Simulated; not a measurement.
# The complex V_Cl-Be_Ac in AcCl3 (P6_3/m) at charge 0

One charge state (0) of a complex in AcCl3 (P6_3/m), run in a cell of 48 host atoms with 1 site emptied and Be put on another atom's site.

Program: an electronic-structure code. Level of theory: plane-wave PAW DFT, PBEsol; relaxation and single points of a defect supercell. Results are calculated unless marked as measured.

## (1) The structure

The cell holds 47 atoms: 11 Ac, 35 Cl and 1 Be. Cell: a = 13.170 Å, b = 13.170 Å, c = 8.994 Å, α = 90.0°, β = 90.0°, γ = 120.0°. It derives from AcCl3 (space group P6_3/m). Nearest the centre at fractional (0.464, 0.413, 0.625): Be29 at 1.50 Å, Cl20 at 2.86 Å, Cl44 at 2.86 Å, Cl8 at 2.91 Å, Cl32 at 2.91 Å, Ac27 at 3.80 Å, Ac3 at 3.80 Å, Cl38 at 3.81 Å.

Structure file:

```xyz
47
Lattice="11.4055 6.5849 0.0000 -11.4055 6.5849 0.0000 0.0000 0.0000 8.9940" Properties=species:S:1:pos:R:3 pbc="T T T"
Ac   -3.8018    2.1950    3.3728
Ac    3.8018    2.1950    3.3728
Ac    0.0000    8.7799    3.3728
Ac   -7.6036    4.3900    1.1243
Ac    0.0000    4.3900    1.1243
Ac    7.6036    4.3900    1.1243
Cl   -5.6104    4.5883    3.3728
Cl    1.9933    4.5883    3.3728
Cl   -1.8085   11.1733    3.3728
Cl   -2.9770    4.0204    1.1243
Cl    4.6267    4.0204    1.1243
Cl    0.8248   10.6054    1.1243
Cl    1.8085    1.9966    1.1243
Cl   -1.9933    8.5816    1.1243
Cl    5.6104    8.5816    1.1243
Cl   -0.8248    2.5645    3.3728
Cl   -4.6267    9.1495    3.3728
Cl    2.9770    9.1495    3.3728
Cl   -8.7721    6.0170    3.3728
Cl   -1.1684    6.0170    3.3728
Cl    6.4352    6.0170    3.3728
Cl   -6.4352    7.1529    1.1243
Cl    1.1684    7.1529    1.1243
Cl    8.7721    7.1529    1.1243
Ac   -3.8018    2.1950    7.8698
Ac    3.8018    2.1950    7.8698
Ac    0.0000    8.7799    7.8698
Ac   -7.6036    4.3900    5.6213
Be    0.0000    4.3900    5.6213
Ac    7.6036    4.3900    5.6213
Cl   -5.6104    4.5883    7.8698
Cl    1.9933    4.5883    7.8698
Cl   -1.8085   11.1733    7.8698
Cl   -2.9770    4.0204    5.6213
Cl    4.6267    4.0204    5.6213
Cl    0.8248   10.6054    5.6213
Cl    1.8085    1.9966    5.6213
Cl   -1.9933    8.5816    5.6213
Cl    5.6104    8.5816    5.6213
Cl   -0.8248    2.5645    7.8698
Cl   -4.6267    9.1495    7.8698
Cl    2.9770    9.1495    7.8698
Cl   -8.7721    6.0170    7.8698
Cl   -1.1684    6.0170    7.8698
Cl    6.4352    6.0170    7.8698
Cl   -6.4352    7.1529    5.6213
Cl    8.7721    7.1529    5.6213
```

The host's dielectric constants go in as inputs: (3.43, 3.43, 3.72) for the electrons alone, (7.27, 7.27, 9.66) with the ions, from a response run on this crystal (DFPT, PBEsol) at that run's own cell.

The cell's shortest repeat is 9.0 Å.

The total moment is held at 2 μB.

## (2) Geometry, PBEsol

Random displacements of about 0.08 Å break the site symmetry at the start, so that the relaxation can reach a distorted minimum if there is one. Forces are taken at one point at (¼, ¼, ¼). The moment is locked at 2 μB to get this spin state; other moments, where tried, are runs of their own.

A first try with fixed occupations did not converge (60 cycles in all, 2.4 min). This run has a Fermi–Dirac width of 0.01 eV.

File q0_M2.relax_smeared/input.yaml:

```yaml
crystal:
  lattice:
    - [11.40546705, 6.58494953, 0.0]
    - [-11.4054671, 6.58494944, 0.0]
    - [0.0, 0.0, 4.49702315]
  atoms:
    - { symbol: Ac, position: [0.0, 0.33333333, 0.75] }
    - { symbol: Ac, position: [0.33333333, 0.0, 0.75] }
    - { symbol: Ac, position: [0.66666667, 0.66666667, 0.75] }
    - { symbol: Ac, position: [0.0, 0.66666667, 0.25] }
    - { symbol: Ac, position: [0.33333333, 0.33333333, 0.25] }
    - { symbol: Ac, position: [0.66666667, 0.0, 0.25] }
    - { symbol: Cl, position: [0.10244526, 0.59434648, 0.75] }
    - { symbol: Cl, position: [0.43577859, 0.26101315, 0.75] }
    - { symbol: Cl, position: [0.76911192, 0.92767981, 0.75] }
    - { symbol: Cl, position: [0.17476544, 0.43577859, 0.25] }
    - { symbol: Cl, position: [0.50809878, 0.10244526, 0.25] }
    - { symbol: Cl, position: [0.84143211, 0.76911192, 0.25] }
    - { symbol: Cl, position: [0.23088808, 0.07232019, 0.25] }
    - { symbol: Cl, position: [0.56422141, 0.73898685, 0.25] }
    - { symbol: Cl, position: [0.89755474, 0.40565352, 0.25] }
    - { symbol: Cl, position: [0.15856789, 0.23088808, 0.75] }
    - { symbol: Cl, position: [0.49190122, 0.89755474, 0.75] }
    - { symbol: Cl, position: [0.82523456, 0.56422141, 0.75] }
    - { symbol: Cl, position: [0.07232019, 0.84143211, 0.75] }
    - { symbol: Cl, position: [0.40565352, 0.50809878, 0.75] }
    - { symbol: Cl, position: [0.73898685, 0.17476544, 0.75] }
    - { symbol: Cl, position: [0.26101315, 0.82523456, 0.25] }
    - { symbol: Cl, position: [0.59434648, 0.49190122, 0.25] }
    - { symbol: Cl, position: [0.92767981, 0.15856789, 0.25] }
  supercell: [1, 1, 2]
  defects: [{ vacancy: 46 }, { substitution: { at: 28, symbol: Be } }]
basis:
  ecutwfc: 420
  xc_grid: 2
hamiltonian:
  xc: pbesol
kpoints:
  mp_grid: { grid: [1, 1, 1], shift: [0.25, 0.25, 0.25] }
magnetization:
  spin_polarized: true
  initial_magnetization: 2
  spin_locking: { lock_magnetization: hard }
scf:
  occupations: { method: fermi_dirac, width: 0.01 }
  max_iter: 60
output:
  forces: true
  charged_corrections:
    epsilon: [3.43, 3.43, 3.72]
    static_epsilon: [7.27, 7.27, 9.66]
    defect_position: [0.46384, 0.412617, 0.625]
relax:
  f_tol: 0.02
  max_steps: 80
  random_displacement: { amplitude: 0.08, seed: 6678 }
checkpoint:
  write: "../q0_M2.relax_smeared.run"
  compress: false
  write_wavefunctions: true
  write_every: 100000
```

Started as:

```sh
> dft run input.yaml --threads 4 --pin off --max-ram 7536MiB --backend cpu --events-out ev --progress --plain --runs-dir out
```

Numbers of over 12 decimals in the logs are rounded to 6 here.

Output:

```text
[... repeated set-up lines and file paths are left out, and long positions are rounded to six places ...]
Warning: basis.ecutwfc = 420 eV is below the records' recommended 590 eV, and the density's cutoff is lower with it unless basis.ecutrho_ratio is high enough to keep the records' density cutoff: compare with a run at a higher cutoff
Engine: dft, aarch64-unknown-linux-gnu
Pseudopotentials: kind: paw
Pseudopotential: Ac, paw, valence charge 21, recommended cutoff 590 eV (normal), Ac.paw
Pseudopotential: Cl, paw, valence charge 7, recommended cutoff 420 eV (normal), Cl.paw
Pseudopotential: Be, paw, valence charge 2, recommended cutoff 420 eV (normal), Be.paw
Functional definition: PBEsol
  exchange = pbesol_x
  correlation = pbesol_c
Crystal: 47 atoms, lattice volume = 1350.985 Å³
Basis set: ecut = 420 eV, 26359 PW (Γ), exchange–correlation on 200×200×144 points (8 copies of the dense FFT grid, shifted against one another)
Bands: 288, of which v1, the nominal top of the filled ones, is band 239 counted from 1 (238 counted from 0)
Symmetry: 1 space group operations
k-points: 1
Non-local potential: Ac, projectors of the file, l = 0: 3, l = 1: 3, l = 2: 3, l = 3: 3
Non-local potential: Cl, projectors of the file, l = 0: 2, l = 1: 2, l = 2: 2
Non-local potential: Be, projectors of the file, l = 0: 2, l = 1: 2, l = 2: 1
PAW form: soft (Blöchl's): semilocal exchange-correlation on the pseudo side does not see the compensation charge
PAW frozen core: Ac, regenerated for the run's functional, and the local potential with it (the file was generated under x = pbe(κ = 0.804, μ = 0.219515), c = pbe(β = 0.066725))
PAW frozen core: Cl, regenerated for the run's functional, and the local potential with it (the file was generated under x = pbe(κ = 0.804, μ = 0.219515), c = pbe(β = 0.066725))
PAW frozen core: Be, regenerated for the run's functional, and the local potential with it (the file was generated under x = pbe(κ = 0.804, μ = 0.219515), c = pbe(β = 0.066725))
PAW one-centre angular grid: Ac, 590 points (default); XC on 64 Gauss nodes
PAW one-centre angular grid: Cl, 110 points (default); XC on 64 Gauss nodes
PAW one-centre angular grid: Be, 110 points (default); XC on 64 Gauss nodes
Initial density: superposition of atomic densities (chi_scale 0.1, normalization cell, long waves kept (reshape's long-wave potential 0.43 eV rms))
Starting moments: Σ|m| = 2 μB on 47 of 47 sites
Initial wavefunctions: pseudopotential atomic-orbital guess
Functional: x = pbesol(κ = 0.804, μ = 0.123457), c = pbesol(β = 0.046)
SCF iter   1: F=—  HF=-211827.391327 eV  |F-HF|=—  |Δ(HF+E_count)|=         —  Δρ=4.12e-2 (↑4.12e-2 ↓3.89e-2)  dr2=2.72e2  dr2_m=2.30e-1  M=2.000 μB ∫|m|=2.037 μB  β_m=0.30  ethr=3.10e-3  ⟨swp⟩=15.0  Hψ=3876  notcnv=0  defer=12
preconditioner: auto → Kerker (q_TF=auto, 2.294 Å⁻¹)  [metal: Δε(μ)=0.018 eV  Ē_g=9.063 eV  σ=0.010 eV  W_gap=0.43  n_scr=258 (ndim 8)  ℏωp=18.8 eV  f_vac=0.097  D(μ)=40.82/eV (n_scr^D=282)]
spin=Collinear: Kerker preconditioning applied to the charge; magnetization (m = ρ↑ − ρ↓) channel mixes plain (no charge-response kernel on spin).
SCF iter   2: F=—  HF=-211791.032877 eV  |F-HF|=—  |Δ(HF+E_count)|=    3.64e1  Δρ=2.23e-2 (↑2.23e-2 ↓2.20e-2)  dr2=1.07e2  dr2_m=6.48e-2  M=2.000 μB ∫|m|=2.032 μB  β_m=0.50  ethr=3.10e-3  ⟨swp⟩=5.0  Hψ=1513  notcnv=0  defer=67
SCF iter   3: F=—  HF=-211769.916390 eV  |F-HF|=—  |Δ(HF+E_count)|=    2.11e1  Δρ=8.20e-3 (↑8.17e-3 ↓8.20e-3)  dr2=2.44e1  dr2_m=8.53e-3  M=2.000 μB ∫|m|=2.123 μB  β_m=0.66  ethr=3.10e-3  ⟨swp⟩=12.5  Hψ=2425  notcnv=0  defer=91
SCF iter   4: F=—  HF=-211766.066735 eV  |F-HF|=—  |Δ(HF+E_count)|=    3.85e0  Δρ=7.13e-3 (↑7.13e-3 ↓4.50e-3)  dr2=3.53e0  dr2_m=1.39e-1  M=2.000 μB ∫|m|=2.233 μB  β_m=0.83  ethr=3.10e-3  ⟨swp⟩=8.0  Hψ=1256  notcnv=0  defer=91
SCF iter   5: F=—  HF=-211766.153014 eV  |F-HF|=—  |Δ(HF+E_count)|=   8.63e-2  Δρ=2.60e-3 (↑2.60e-3 ↓2.12e-3)  dr2=1.61e0  dr2_m=9.64e-3  M=2.000 μB ∫|m|=2.097 μB  β_m=0.92  ethr=7.39e-4  ⟨swp⟩=8.5  Hψ=867  notcnv=0  defer=90
SCF iter   6: F=—  HF=-211766.000428 eV  |F-HF|=—  |Δ(HF+E_count)|=   1.53e-1  Δρ=1.27e-3 (↑1.27e-3 ↓1.11e-3)  dr2=6.34e-1  dr2_m=2.07e-3  M=2.000 μB ∫|m|=2.039 μB  β_m=0.96  ethr=3.37e-4  ⟨swp⟩=5.0  Hψ=668  notcnv=0  defer=91
SCF iter   7: F=—  HF=-211765.970263 eV  |F-HF|=—  |Δ(HF+E_count)|=         —  Δρ=7.51e-4 (↑5.83e-4 ↓7.51e-4)  dr2=1.23e-1  dr2_m=1.28e-3  M=2.000 μB ∫|m|=2.039 μB  β_m=0.96  ethr=1.33e-4  ⟨swp⟩=5.0  Hψ=857  notcnv=0  defer=94
SCF iter   8: F=—  HF=-211765.988943 eV  |F-HF|=—  |Δ(HF+E_count)|=   1.87e-2  Δρ=7.93e-4 (↑3.56e-4 ↓7.93e-4)  dr2=5.42e-2  dr2_m=1.99e-3  M=2.000 μB ∫|m|=2.034 μB  β_m=0.43  ethr=2.58e-5  ⟨swp⟩=5.0  Hψ=658  notcnv=0  defer=94
SCF iter   9: F=—  HF=-211766.001452 eV  |F-HF|=—  |Δ(HF+E_count)|=   1.25e-2  Δρ=5.63e-4 (↑2.51e-4 ↓5.63e-4)  dr2=3.16e-2  dr2_m=9.90e-4  M=2.000 μB ∫|m|=2.034 μB  β_m=0.99  ethr=1.13e-5  ⟨swp⟩=5.5  Hψ=673  notcnv=0  defer=93
SCF iter  10: F=—  HF=-211766.006262 eV  |F-HF|=—  |Δ(HF+E_count)|=   4.81e-3  Δρ=4.75e-4 (↑1.55e-4 ↓4.75e-4)  dr2=9.02e-3  dr2_m=7.25e-4  M=2.000 μB ∫|m|=2.033 μB  β_m=0.99  ethr=6.61e-6  ⟨swp⟩=5.5  Hψ=932  notcnv=0  defer=92
SCF iter  11: F=—  HF=-211766.009772 eV  |F-HF|=—  |Δ(HF+E_count)|=   3.51e-3  Δρ=2.20e-4 (↑9.37e-5 ↓2.20e-4)  dr2=3.63e-3  dr2_m=1.74e-4  M=2.000 μB ∫|m|=2.031 μB  β_m=1.00  ethr=1.89e-6  ⟨swp⟩=5.5  Hψ=841  notcnv=0  defer=91
SCF iter  12: F=—  HF=-211766.010096 eV  |F-HF|=—  |Δ(HF+E_count)|=   3.23e-4  Δρ=5.71e-5 (↑5.58e-5 ↓5.71e-5)  dr2=1.23e-3  dr2_m=5.94e-6  M=2.000 μB ∫|m|=2.031 μB  β_m=1.00  ethr=7.59e-7  ⟨swp⟩=5.0  Hψ=811  notcnv=0  defer=90
SCF iter  13: F=—  HF=-211766.010278 eV  |F-HF|=—  |Δ(HF+E_count)|=   1.82e-4  Δρ=6.84e-5 (↑2.84e-5 ↓6.84e-5)  dr2=4.13e-4  dr2_m=1.51e-5  M=2.000 μB ∫|m|=2.031 μB  β_m=1.00  ethr=2.57e-7  ⟨swp⟩=5.0  Hψ=802  notcnv=0  defer=90
SCF iter  14: F=—  HF=-211766.010362 eV  |F-HF|=—  |Δ(HF+E_count)|=   8.40e-5  Δρ=2.87e-5 (↑2.17e-5 ↓2.87e-5)  dr2=1.63e-4  dr2_m=1.85e-6  M=2.000 μB ∫|m|=2.031 μB  β_m=1.00  ethr=8.63e-8  ⟨swp⟩=5.0  Hψ=832  notcnv=0  defer=90
SCF iter  15: F=—  HF=-211766.010378 eV  |F-HF|=—  |Δ(HF+E_count)|=   1.65e-5  Δρ=3.74e-5 (↑1.29e-5 ↓3.74e-5)  dr2=5.49e-5  dr2_m=4.38e-6  M=2.000 μB ∫|m|=2.031 μB  β_m=1.00  ethr=3.42e-8  ⟨swp⟩=4.0  Hψ=767  notcnv=0  defer=90
SCF iter  16: F=—  HF=-211766.010402 eV  |F-HF|=—  |Δ(HF+E_count)|=   2.34e-5  Δρ=2.13e-5 (↑8.34e-6 ↓2.13e-5)  dr2=2.64e-5  dr2_m=1.46e-6  M=2.000 μB ∫|m|=2.031 μB  β_m=1.00  ethr=1.15e-8  ⟨swp⟩=3.5  Hψ=1015  notcnv=0  defer=88
[...]
relax step   9: F+E_penalty+E_count = -211768.25921243 eV  Δ(F+E_penalty+E_count) = -7.729e-2 eV  max|allowed force component| = 2.247e-1 eV/Å  Δτ_max = 0.1931 Å  (8 SCF iters, dr2 threshold 2.47e-5 eV, accepted)
relax step  10: F+E_penalty+E_count = -211768.32385142 eV  Δ(F+E_penalty+E_count) = -6.464e-2 eV  max|allowed force component| = 2.206e-1 eV/Å  Δτ_max = 0.1967 Å  (8 SCF iters, dr2 threshold 2.36e-5 eV, accepted)
relax step  11: F+E_penalty+E_count = -211768.35840381 eV  Δ(F+E_penalty+E_count) = -3.455e-2 eV  max|allowed force component| = 2.033e-1 eV/Å  Δτ_max = 0.0617 Å  (10 SCF iters, dr2 threshold 2.27e-5 eV, accepted)
relax step  12: F+E_penalty+E_count = -211768.42476150 eV  Δ(F+E_penalty+E_count) = -6.636e-2 eV  max|allowed force component| = 2.485e-1 eV/Å  Δτ_max = 0.1540 Å  (12 SCF iters, dr2 threshold 3.51e-5 eV, accepted)
relax step  13: F+E_penalty+E_count = -211768.47202400 eV  Δ(F+E_penalty+E_count) = -4.726e-2 eV  max|allowed force component| = 1.990e-1 eV/Å  Δτ_max = 0.1946 Å  (9 SCF iters, dr2 threshold 5.25e-5 eV, accepted)
relax step  14: F+E_penalty+E_count = -211768.43987670 eV  Δ(F+E_penalty+E_count) = +3.215e-2 eV  max|allowed force component| = 7.744e-1 eV/Å  Δτ_max = 0.1952 Å  (9 SCF iters, dr2 threshold 2.54e-5 eV, rejected (line search))
relax step  15: F+E_penalty+E_count = -211768.53420024 eV  Δ(F+E_penalty+E_count) = -6.218e-2 eV  max|allowed force component| = 1.044e-1 eV/Å  Δτ_max = 0.0952 Å  (13 SCF iters, accepted)
relax step  16: F+E_penalty+E_count = -211768.55382221 eV  Δ(F+E_penalty+E_count) = -1.962e-2 eV  max|allowed force component| = 9.564e-2 eV/Å  Δτ_max = 0.1000 Å  (12 SCF iters, dr2 threshold 3.00e-6 eV, accepted)
relax step  17: F+E_penalty+E_count = -211768.56102699 eV  Δ(F+E_penalty+E_count) = -7.205e-3 eV  max|allowed force component| = 7.551e-2 eV/Å  Δτ_max = 0.0681 Å  (8 SCF iters, dr2 threshold 2.52e-6 eV, accepted)
relax step  18: F+E_penalty+E_count = -211768.56241155 eV  Δ(F+E_penalty+E_count) = -1.385e-3 eV  max|allowed force component| = 6.474e-2 eV/Å  Δτ_max = 0.1243 Å  (9 SCF iters, dr2 threshold 3.55e-6 eV, accepted)
relax step  19: F+E_penalty+E_count = -211768.56633990 eV  Δ(F+E_penalty+E_count) = -3.928e-3 eV  max|allowed force component| = 2.027e-2 eV/Å  Δτ_max = 0.0241 Å  (7 SCF iters, dr2 threshold 2.61e-6 eV, accepted)
relax step  20: F+E_penalty+E_count = -211768.56780014 eV  Δ(F+E_penalty+E_count) = -1.460e-3 eV  max|allowed force component| = 2.307e-2 eV/Å  Δτ_max = 0.0432 Å  (10 SCF iters, accepted)
relax step  21: F+E_penalty+E_count = -211768.56922956 eV  Δ(F+E_penalty+E_count) = -1.429e-3 eV  max|allowed force component| = 2.470e-2 eV/Å  Δτ_max = 0.0591 Å  (10 SCF iters, accepted)
relax step  22: F+E_penalty+E_count = -211768.56973555 eV  Δ(F+E_penalty+E_count) = -5.060e-4 eV  max|allowed force component| = 1.191e-2 eV/Å  Δτ_max = 0.0311 Å  (9 SCF iters, dr2 threshold 6.10e-7 eV, accepted)
iter 1 solved again at ethr=1.00e-12 eV; its pass at ethr=3.10e-3 eV (dr2=1.08e-10 eV) is discarded
SCF iter   1: F=—  HF=-211768.569736 eV  |F-HF|=—  |Δ(HF+E_count)|=         —  Δρ=4.58e-8 (↑4.18e-8 ↓4.58e-8)  dr2=1.06e-10  dr2_m=3.57e-12  M=2.000 μB ∫|m|=2.079 μB  β_m=0.65  ethr=1.00e-12  ⟨swp⟩=2.0  Hψ=2065  notcnv=0  defer=82
SCF iter   2: F=-211768.569736 eV  HF=-211768.569736 eV  |F-HF|=6.98e-10  |Δ(HF+E_count)|=   2.12e-9  Δρ=6.95e-8 (↑1.82e-8 ↓6.95e-8)  dr2=1.65e-10  dr2_m=1.29e-11  M=2.000 μB ∫|m|=2.079 μB  ethr=1.00e-12  ⟨swp⟩=1.0  Hψ=1160  notcnv=0
SCF 23 converged in 2 iterations: F = -211768.569736 eV  dr2 = 1.65e-10
relax step  23: F+E_penalty+E_count = -211768.56973555 eV  Δ(F+E_penalty+E_count) = -8.731e-11 eV  max|allowed force component| = 1.191e-2 eV/Å  Δτ_max = 0.0000 Å  (2 SCF iters, accepted)
NSCF: frozen V_eff on 1 k-points
the band table was solved once a step of the walk had ended and its energy, with any forces and stress, was formed, with the checks that follow a solve (2828 applications of the Hamiltonian). They found nothing against the state; [...]
SCF converged after 2 iterations
Magnetization: 2.0000 μB (240.0000 up, 238.0000 down)
Absolute magnetization: 2.0775 μB (∫|ρ↑−ρ↓|, with the PAW one-centre terms)
Spin contamination: 0.0021 ħ² per cell (⟨S²⟩ above its minimum at these occupations)
Per-site moments (μB) at R_I (Å): [(0.000722865, 1.182907), (-0.00122219, 1.204863), (0.076251, 1.195031), [... 44 left out ...]
Free energy (F): -211768.569736 eV
Harris-Foulkes:  -211768.569736 eV  (|F-HF|=6.98e-10)
Internal energy: -211768.568217 eV  (E = F + TS)
E sigma→0 (E₀):  -211768.568976 eV
Entropy (-TS):   -0.001519 eV (-0.032 meV/atom)
Fermi energy:    6.566158 (↑ 8.961449, ↓ 4.358535) eV
--- Per-component energies (eV) ---
  E_band       = -8625.750467
  E_kinetic    = 10029.337423
  E_local      = -57620.125372  (includes V_loc(G=0)·N_el)
  E_nonlocal   = 8000.619960
  E_hartree    = 21209.141078
  E_xc         = -10488.881518
  E_vxc        = -6741.873986  (∫ρ·V_xc dr)
  E_paw        = -148785.292097  (= ΣΔE_a)
  E_vpaw       = -4712.802246  (= ΣTr[D̂ρ^β])
  E_aug_tail   = 0.811468  (compensation charges beyond the density's cutoff)
  E_ewald      = -34119.549710
  E_core_change = 5.370553  (= ΣΔE_core)
  E_smearing   = -0.001519  (= −TS)
  E_closure    = -0.000000  (closes the sum)
  Σ components = -211768.569736   (vs F -211768.569736, Δ=0.00e0)
--- Forces (eV/Å), atoms counted from 1 ---
  atom   1  Ac     0.00071578     0.00052783    -0.00523535
  atom   2  Ac    -0.00471502    -0.00076144    -0.00370447
  atom   3  Ac    -0.00004356    -0.00673959     0.00344980
  [... 4 atoms left out ...]
  atom   8  Cl    -0.00176625     0.00215203    -0.00360301
  [... 11 atoms left out ...]
  atom  20  Cl     0.00719198     0.00369160    -0.00222527
  [... 6 atoms left out ...]
  atom  27  Ac     0.00093771     0.00526069     0.00330058
  [... 1 atom left out ...]
  atom  29  Be     0.00334908     0.01046628     0.01191150
  [... 2 atoms left out ...]
  atom  32  Cl     0.00745284     0.00110176    -0.00700844
  [... 1 atom left out ...]
  atom  34  Cl    -0.00609678    -0.00387465    -0.00179629
  [... 2 atoms left out ...]
  atom  37  Cl     0.00007981     0.00056452     0.00932240
  atom  38  Cl    -0.00096372    -0.00232942    -0.00002819
  [... 5 atoms left out ...]
  atom  44  Cl     0.00339535    -0.01013245    -0.00883086
  [... 3 atoms left out ...]
  max |Σ_I F_I| component: 3.02e-6 eV/Å
--- Band table (eV) ---
  k-point 0 ↑: bands = ["-67.8090", "-67.8066", "-67.7988", "-67.7902", [... 280 left out ...] "11.1818", "11.2369", "11.2796", "11.3009"]
  k-point 0 ↓: bands = ["-67.8088", "-67.8064", "-67.7986", "-67.7900", [... 280 left out ...] "11.2226", "11.2745", "11.3076", "11.3224"]
--- Relaxed structure (23 steps of the walk, 22 accepted, 0 SCFs on fresh bases) ---
  F+E_penalty+E_count = -211768.56973555 eV   max|allowed force component| = 1.191e-2 eV/Å
  atoms:
    - { symbol: Ac, position: [0.001477, 0.328039, 0.366610] }
    - { symbol: Ac, position: [0.334288, -0.001254, 0.373766] }
    - { symbol: Ac, position: [0.665637, 0.664200, 0.377787] }
    [... 4 atoms left out ...]
    - { symbol: Cl, position: [0.443013, 0.253897, 0.370076] }
    [... 11 atoms left out ...]
    - { symbol: Cl, position: [0.414999, 0.503183, 0.377934] }
    [... 6 atoms left out ...]
    - { symbol: Ac, position: [0.675848, 0.672425, 0.862651] }
    [... 1 atom left out ...]
    - { symbol: Be, position: [0.263682, 0.392458, 0.759939] }
    [... 2 atoms left out ...]
    - { symbol: Cl, position: [0.430707, 0.253588, 0.878656] }
    [... 1 atom left out ...]
    - { symbol: Cl, position: [0.185841, 0.451199, 0.635420] }
    [... 2 atoms left out ...]
    - { symbol: Cl, position: [0.243462, 0.077362, 0.626487] }
    - { symbol: Cl, position: [0.564139, 0.739759, 0.623645] }
    [... 5 atoms left out ...]
    - { symbol: Cl, position: [0.405285, 0.499601, 0.861781] }
    [... 3 atoms left out ...]
```

Wall time 19 min (4 threads of Arm Neoverse V2, shared host); peak memory 5.1 GiB; 74 min of CPU time.

The steps of the relaxation (22 of 23):

```tsv
step	energy less that of the first step (eV)	largest force component (eV/Å)
1	0.0000	1.3048
2	-0.9569	0.6433
3	-1.3010	0.7640
4	-1.5639	0.9342
5	-1.8043	0.7445
6	-1.9799	0.4366
7	-2.1021	0.2088
8	-2.1715	0.3287
9	-2.2488	0.2247
10	-2.3134	0.2206
11	-2.3480	0.2033
13	-2.4616	0.1990
14	-2.4295	0.7744
15	-2.5238	0.1044
16	-2.5434	0.0956
17	-2.5506	0.0755
18	-2.5520	0.0647
19	-2.5559	0.0203
20	-2.5574	0.0231
21	-2.5588	0.0247
22	-2.5593	0.0119
23	-2.5593	0.0119
```

Relaxation step 14 was tried and not accepted.

The atoms that moved most (Å, from the sites as typed, ahead of the random displacement, the mean shift of all atoms taken out):

```tsv
atom	dx	dy	dz	length
Be29	-1.455	-0.063	1.215	1.897
Cl40	-0.047	0.131	-0.184	0.231
Cl34	-0.036	0.180	0.095	0.207
Ac5	0.095	-0.013	0.164	0.190
Cl8	0.177	0.007	-0.043	0.182
Cl20	0.176	0.035	0.028	0.182
Ac25	-0.146	-0.098	0.006	0.176
Cl44	0.106	-0.052	-0.118	0.167
```

The largest force component ends at 0.0119 eV/Å, within the tolerance of 0.02 eV/Å. The energy fell by 2.56 eV, counted from the randomly displaced start.

Neighbours of the ideal centre at the end:

```tsv
atom	distance (Å)
Cl44	2.707
Cl20	2.746
Be29	2.791
Cl32	2.978
Cl8	3.021
Ac3	3.766
Ac27	3.810
Cl38	3.823
```

(Continued in part 2 of 2.)

[Logs are printed without paths, hosts, clocks, repeated set-up lines and the standing remarks that a program may print on its own settings, such as how far it seeks lower states.]

[Hosts, paths, dates, database ids (printed as entryN), source tags and the programs' standing remarks are cut or masked in the printed files.]

[A defect's name tells the site on which it was built; relaxed atoms can leave that site.]

[For some hosts the program warned that the k-mesh of the response run may be too coarse for force constants and the static dielectric constant; such warnings are not shown here.]
